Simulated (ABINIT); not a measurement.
Two runs on SrTiO3 (Tausonite).

The structure is cubic, space group Pm-3m (No. 221). The conventional cell has a = 3.905 Å, b = 3.905 Å, c = 3.905 Å, α = 90.00°, β = 90.00°, γ = 90.00°. Sr has 12 O at 2.76 Å nearest. Nearest to Ti lie 6 O at 1.95 Å. O has 2 Ti at 1.95 Å and 4 Sr at 2.76 Å nearest. Farther neighbours and most contacts between anions are not listed.

```xyz
5
Lattice="3.9053 0.0000 0.0000 0.0000 3.9053 0.0000 0.0000 0.0000 3.9053" Properties=species:S:1:pos:R:3 pbc="T T T"
Sr    1.9526    1.9526    1.9526
Ti    0.0000    0.0000    0.0000
O     1.9526    0.0000    0.0000
O     0.0000    1.9526    0.0000
O     0.0000    0.0000    1.9526
```

The cell and positions come from the Crystallography Open Database and are kept as given unless a step says otherwise.

The first (ABINIT, G0W0 on PBE, norm-conserving files, 4×4×4 mesh, 116 bands, screening to 136.1 eV, Godby-Needs plasmon pole) moved the gap on the mesh from 1.91 eV to 3.50 eV.

What gap does the second give (ABINIT, QSGW on PBE, norm-conserving files, 4×4×4 mesh, 116 bands, screening to 136.1 eV, Godby-Needs plasmon pole, carried to self-consistency)?

3.70 eV, that is +0.21 eV from the first. Updating levels and orbitals weakens the screening, and without vertex terms the gap overshoots.

The 4×4×4 mesh is coarse for this cell, which bears on the long-range parts of exchange and screening.

This is the ideal cubic cell; many perovskites, halides above all, are cubic only on average, and local tilts or off-centring can widen the gap.

Measured cost of this study's runs, whether or not they are used above (ABINIT, PBE, SrTiO3, 5 atoms, cutoff 38 Ha), all on 4 MPI ranks of Arm Neoverse V1, shared host:

| run | k-mesh | bands | screening cutoff | frequencies | runs | wall time |
| --- | --- | --- | --- | --- | --- | --- |
| SCF | 6×6×6 | – | – | – | 1 | 41 s |
| states at fixed density | 4×4×4 | 124 | – | – | 1 | 3.5 min |
| screening | 4×4×4 | 116 | 5 Ha | plasmon pole | 1 | 68 s |
| G0W0 self-energy | 4×4×4 | 116 | 5 Ha | plasmon pole | 1 | 12 s |
| QSGW self-energy, one cycle | 4×4×4 | 116 | 5 Ha | plasmon pole | 9 | 6.2 to 7.3 min each |
| screening, one cycle | 4×4×4 | 116 | 5 Ha | plasmon pole | 16 | 19 to 57 s each |

Each time is that of one step. Some steps read the files of earlier runs, which need not all be listed here.

[Paths, hosts, dates, memory and timing lines, banners, echoed tables and standing remarks are left out of the program output.]

[Logs are printed without paths, hosts, clocks, repeated set-up lines and the standing remarks that a program may print on its own settings, such as how far it seeks lower states.]

[Runs of the session that timed out or met a known fault of the program may be left out.]

[Hosts, paths, dates, database ids (printed as entryN), source tags and the programs' standing remarks are cut or masked in the printed files.]

[G0W0 gaps are taken among the corrected bands and points alone; a level outside them can change the order at an edge.]

[Where the unnamed code stands beside ABINIT at settings called matched, ABINIT's density can come from a denser mesh and the files from another edition; pairs whose starting gaps differed by over 0.03 eV were left out, so agreement reads better than it is.]
